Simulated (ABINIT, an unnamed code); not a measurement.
# CsHgF3 (Pm-3m): G0W0 with ABINIT, start to end

How does a plane-wave GW calculation on CsHgF3 (Pm-3m) run from the first input to the gap?

Method: LDA and many-body steps on it, plane waves, in ABINIT 10.8.3.

**1. Set-up**

The structure is cubic, space group Pm-3m (No. 221). Conventional cell: a = 4.570 Å, b = 4.570 Å, c = 4.570 Å, α = 90.00°, β = 90.00°, γ = 90.00°. Cs has 12 F at 3.23 Å nearest. Hg has 6 F at 2.29 Å nearest. Nearest to F lie 2 Hg at 2.29 Å and 4 Cs at 3.23 Å. Farther neighbours and most contacts between anions are not listed.

The cell and positions come from the Crystallography Open Database and are kept as given unless a step says otherwise. Spin-orbit coupling is left out unless a step names it.

**2. Ground state**

This step: ABINIT 10.8.3; DFT, LDA, plane waves, norm-conserving pseudopotentials.

The ground-state density comes first.

Input file run.abi:

```
acell 3*1.0 Angstrom
rprim 
  4.570000000000 0.000000000000 0.000000000000
  0.000000000000 4.570000000000 0.000000000000
  0.000000000000 0.000000000000 4.570000000000
ntypat 3
znucl 55 80 9
natom 5
typat 1 2 3 3 3
xred 
  0.000000000000 0.000000000000 0.000000000000
  0.500000000000 0.500000000000 0.500000000000
  0.000000000000 0.500000000000 0.500000000000
  0.500000000000 0.000000000000 0.500000000000
  0.500000000000 0.500000000000 0.000000000000
pp_dirpath "pseudos"
pseudos "Cs.upf, Hg.upf, F.upf"
ecut 36
ngkpt 4 4 4
nshiftk 1
shiftk 0 0 0
kptopt 1
chksymbreak 0
nband 31
occopt 1
tolvrs 1e-10
nstep 60
prtwf 0
optforces 0
optstress 0
indata_prefix "in"
outdata_prefix "out"
tmpdata_prefix "tmp"
```

Command:

```
$ OMP_NUM_THREADS=1 mpirun -n 4 abinit run.abi > log
```

Numbers of over 12 decimals in the logs are rounded to 6 here.

Log:

```text
.Version 10.8.3 of ABINIT. v10.8.2 released Aug 2026.

 Symmetries : space group Pm -3 m (#221); Bravais cP (primitive cubic)
================================================================================
 Values of the parameters that define the memory need of the present run
     intxc =       0    ionmov =       0      iscf =       7    lmnmax =       8
     lnmax =       8     mgfft =      48  mpssoang =       4    mqgrid =    3001
     natom =       5  nloc_mem =       1    nspden =       1   nspinor =       1
    nsppol =       1      nsym =      48    n1xccc =    2501    ntypat =       3
    occopt =       1   xclevel =       1
-    mband =          31        mffmem =           1         mkmem =           3
       mpw =        6672          nfft =      110592          nkpt =          10
================================================================================
  Rough estimation (10% accuracy) of disk space for files :
================================================================================

--------------------------------------------------------------------------------
------------- Echo of variables that govern the present computation ------------
--------------------------------------------------------------------------------
 -outvars: echo values of preprocessed input variables --------
            acell      1.8897261259E+00  1.8897261259E+00  1.8897261259E+00 Bohr

      chksymbreak           0
             ecut      3.60000000E+01 Hartree
-          fftalg         312

              ixc       -1012
              kpt      0.00000000E+00  0.00000000E+00  0.00000000E+00
                       2.50000000E-01  0.00000000E+00  0.00000000E+00
                       5.00000000E-01  0.00000000E+00  0.00000000E+00
                       2.50000000E-01  2.50000000E-01  0.00000000E+00
                       5.00000000E-01  2.50000000E-01  0.00000000E+00
                       5.00000000E-01  5.00000000E-01  0.00000000E+00
                       2.50000000E-01  2.50000000E-01  2.50000000E-01
                       5.00000000E-01  2.50000000E-01  2.50000000E-01
                       5.00000000E-01  5.00000000E-01  2.50000000E-01
                       5.00000000E-01  5.00000000E-01  5.00000000E-01
         kptrlatt        4    0    0      0    4    0      0    0    4
          kptrlen      3.45441936E+01
P           mkmem           3
            natom           5
            nband          31
            ngfft          48      48      48
             nkpt          10
            nstep          60
             nsym          48
           ntypat           3
              occ      2.000000  2.000000  2.000000  2.000000  2.000000  2.000000
                       2.000000  2.000000  2.000000  2.000000  2.000000  2.000000
                       2.000000  2.000000  2.000000  2.000000  2.000000  2.000000
                       2.000000  2.000000  2.000000  2.000000  2.000000  2.000000
                       2.000000  0.000000  0.000000  0.000000  0.000000  0.000000
                       0.000000
        optforces           0
        optstress           0
            prtwf           0
            rprim      4.5700000000E+00  0.0000000000E+00  0.0000000000E+00
                       0.0000000000E+00  4.5700000000E+00  0.0000000000E+00
[...]
spgroup         221

           tolvrs      1.00000000E-10

             xred      0.0000000000E+00  0.0000000000E+00  0.0000000000E+00
[...]
znucl       55.00000   80.00000    9.00000

================================================================================

 chkinp: Checking input parameters for consistency.

================================================================================
== DATASET  1 ==================================================================
-   mpi_nproc: 4, omp_nthreads: 1 (-1 if OMP is not activated)

--- !DatasetInfo
iteration_state: {dtset: 1, }
dimensions: {natom: 5, nkpt: 10, mband: 31, nsppol: 1, nspinor: 1, nspden: 1, mpw: 6672, }
cutoff_energies: {ecut:  36.0, pawecutdg:  -1.0, }
electrons: {nelect:   5.00000000E+01, charge:   0.00000000E+00, occopt:   1.00000000E+00, tsmear:   1.00000000E-02, }

 Real(R)+Recip(G) space primitive vectors, cartesian coordinates (Bohr,Bohr^-1):
 R(1)=  8.6360484  0.0000000  0.0000000  G(1)=  0.1157937  0.0000000  0.0000000
 R(2)=  0.0000000  8.6360484  0.0000000  G(2)=  0.0000000  0.1157937  0.0000000
 R(3)=  0.0000000  0.0000000  8.6360484  G(3)=  0.0000000  0.0000000  0.1157937
 Unit cell volume ucvol=  6.4408799E+02 bohr^3
 Angles (23,13,12)=  9.00000000E+01  9.00000000E+01  9.00000000E+01 degrees

 getcut: wavevector=  0.0000  0.0000  0.0000  ngfft=  48  48  48
         ecut(hartree)=     36.000   => boxcut(ratio)=   2.05783

--- Pseudopotential description ------------------------------------------------
- Cs Generated using ONCVPSP code by D. R. Hamann
- 55.00000   9.00000  201201                  znucl, zion, pspdat
12 -1012 3 -1 2328                            pspcod,pspxc,lmax,lloc,mmax
     nproj     2     2     2     2
  pspatm : epsatm=   21.68725381
         --- l  ekb(1:nproj) -->
[...]
pspatm: atomic psp has been read  and splines computed

- Hg Generated using ONCVPSP code by D. R. Hamann
- 80.00000  20.00000  180309                  znucl, zion, pspdat
12 -1012 3 -1 1232                            pspcod,pspxc,lmax,lloc,mmax
     nproj     2     2     2     1
  pspatm : epsatm=   30.57019117
         --- l  ekb(1:nproj) -->
[...]
3    0.991314
 pspatm: atomic psp has been read  and splines computed

- F Generated using ONCVPSP code by D. R. Hamann
-  9.00000   7.00000  201202                  znucl, zion, pspdat
12 -1012 2 -1 824                             pspcod,pspxc,lmax,lloc,mmax
     nproj     2     2     1     0
  pspatm : epsatm=    4.94580260
         --- l  ekb(1:nproj) -->
[...]
2   -2.364936
 pspatm: atomic psp has been read  and splines computed

   3.35474264E+03                                ecore*ucvol(ha*bohr**3)
--------------------------------------------------------------------------------

_setup2: Arith. and geom. avg. npw (full set) are    6642.078    6642.036

================================================================================

--- !BeginCycle
iteration_state: {dtset: 1, }
solver: {iscf: 7, nstep: 60, nline: 4, wfoptalg: 0, }
tolerances: {tolvrs: 1.00E-10, }

     iter   Etot(hartree)      deltaE(h)  residm     vres2
 ETOT  1  -263.39951945416    -2.634E+02 1.992E-01 6.467E+02
 ETOT  2  -263.80690643829    -4.074E-01 1.363E-02 4.675E+02
 ETOT  3  -263.98293550055    -1.760E-01 1.747E-02 4.340E+01
 ETOT  4  -263.99682600935    -1.389E-02 7.806E-04 2.796E+00
 ETOT  5  -263.99729556339    -4.696E-04 2.712E-04 4.507E-01
 ETOT  6  -263.99737911463    -8.355E-05 3.285E-04 1.780E-02
 ETOT  7  -263.99738065954    -1.545E-06 6.113E-05 2.974E-03
 ETOT  8  -263.99738097686    -3.173E-07 2.866E-04 6.999E-05
 ETOT  9  -263.99738099396    -1.711E-08 4.918E-05 4.653E-07
 ETOT 10  -263.99738099405    -8.691E-11 2.126E-04 1.221E-08
 ETOT 11  -263.99738099407    -1.950E-11 3.364E-05 9.513E-10
 ETOT 12  -263.99738099409    -1.830E-11 1.343E-04 6.090E-12

 At SCF step   12       vres2   =  6.09E-12 < tolvrs=  1.00E-10 =>converged.

--- !ResultsGS
iteration_state: {dtset: 1, }
comment   : Summary of ground state results
lattice_vectors:
- [  8.6360484,   0.0000000,   0.0000000, ]
- [  0.0000000,   8.6360484,   0.0000000, ]
- [  0.0000000,   0.0000000,   8.6360484, ]
lattice_lengths: [   8.63605,    8.63605,    8.63605, ]
lattice_angles: [ 90.000,  90.000,  90.000, ] # degrees, (23, 13, 12)
lattice_volume:   6.4408799E+02
convergence: {deltae: -1.830E-11, res2:  6.090E-12, residm:  1.343E-04, diffor:  0.000E+00, }
etotal    :  -2.63997381E+02
entropy   :   0.00000000E+00
fermie    :   9.12950212E-02
cartesian_stress_tensor: null
pressure_GPa: null
xred      :
- [  0.0000E+00,   0.0000E+00,   0.0000E+00, Cs]
- [  5.0000E-01,   5.0000E-01,   5.0000E-01, Hg]
- [  0.0000E+00,   5.0000E-01,   5.0000E-01,  F]
- [  5.0000E-01,   0.0000E+00,   5.0000E-01,  F]
- [  5.0000E-01,   5.0000E-01,   0.0000E+00,  F]
cartesian_forces: null
force_length_stats: {min: null, max: null, mean: null, }

 Integrated electronic density in atomic spheres:
 ------------------------------------------------
 Atom  Sphere_radius  Integrated_density
[...]
================================================================================

 ----iterations are completed or convergence reached----

 Mean square residual over all n,k,spin=   43.628E-08; max=  13.426E-05
 reduced coordinates (array xred) for    5 atoms
       0.000000000000      0.000000000000      0.000000000000
       0.500000000000      0.500000000000      0.500000000000
       0.000000000000      0.500000000000      0.500000000000
       0.500000000000      0.000000000000      0.500000000000
       0.500000000000      0.500000000000      0.000000000000
 rms dE/dt=  0.0000E+00; max dE/dt=  0.0000E+00; dE/dt below (all hartree)
    1       0.000000000000      0.000000000000      0.000000000000
    2       0.000000000000      0.000000000000      0.000000000000
    3       0.000000000000      0.000000000000      0.000000000000
    4       0.000000000000      0.000000000000      0.000000000000
    5       0.000000000000      0.000000000000      0.000000000000

 cartesian coordinates (angstrom) at end:
    1      0.000000     0.000000     0.000000
    2      2.285000     2.285000     2.285000
    3      0.000000     2.285000     2.285000
    4      2.285000     0.000000     2.285000
    5      2.285000     2.285000     0.000000
 length scales=  1.889726125908  1.889726125908  1.889726125908 bohr
              =  1.000000000000  1.000000000000  1.000000000000 angstroms
 prteigrs : about to open file out_EIG
 Fermi (or HOMO) energy (hartree) =   0.09130   Average Vxc (hartree)=  -0.37356
 Eigenvalues (hartree) for nkpt=  10  k points:
 kpt#   1, nband= 31, wtk=  0.01563, kpt=  0.0000  0.0000  0.0000 (reduced coord)
  -4.05065   -2.14811   -2.14811   -2.14811   -0.68346   -0.67148   -0.67148   -0.60483
  -0.12760   -0.12760   -0.12760   -0.06978   -0.06978   -0.06978   -0.05117   -0.05117
  -0.04645   -0.04645   -0.04645    0.00272    0.00272    0.00272    0.01275    0.01275
   0.01275    0.10765    0.32825    0.32825    0.37197    0.43268    0.43268
 prteigrs : prtvol=0 or 1, do not print more k-points.

--- !EnergyTerms
iteration_state     : {dtset: 1, }
comment             : Components of total free energy in Hartree
kinetic             :  1.01292080820514E+02
hartree             :  8.69348142590422E+01
xc                  : -5.05098878672826E+01
Ewald energy        : -1.47206063193552E+02
psp_core            :  5.20851604563557E+00
local_psp           : -2.60827057885781E+02
non_local_psp       :  1.11021682733641E+00
total_energy        : -2.63997380994087E+02
total_energy_eV     : -7.18373470215752E+03
band_energy         : -2.78750519096596E+01

== END DATASET(S) ==============================================================
================================================================================

 -outvars: echo values of variables after computation  --------
           etotal     -2.6399738099E+02
            nband          31
             nkpt          10
          spgroup         221
 [... the other variables as echoed above ...]

 Calculation completed.
```

The job ended after 35 s (4 MPI ranks of Arm Neoverse V1, shared host; peak memory 0.36 GiB; 2.3 min of CPU time).

This step gave:

| Item | Value |
| --- | --- |
| total energy | -7183.7347 eV |
| gap | 0.4449 eV |
| k of the valence top | 0.5, 0.5, 0.25 |
| k of the conduction bottom | 0, 0, 0 |
| least direct gap | 2.582 eV |

The gap is indirect, with the least direct gap 2.14 eV higher.

(Continued in part 2 of 3.)

[Paths, hosts, dates, memory and timing lines, banners, echoed tables and standing remarks are left out of the program output.]

[Logs are printed without paths, hosts, clocks, repeated set-up lines and the standing remarks that a program may print on its own settings, such as how far it seeks lower states.]

[Runs of the session that timed out or met a known fault of the program may be left out.]

[Hosts, paths, dates, database ids (printed as entryN), source tags and the programs' standing remarks are cut or masked in the printed files.]

[G0W0 gaps are taken among the corrected bands and points alone; a level outside them can change the order at an edge.]

[Where the unnamed code stands beside ABINIT at settings called matched, ABINIT's density can come from a denser mesh and the files from another edition; pairs whose starting gaps differed by over 0.03 eV were left out, so agreement reads better than it is.]
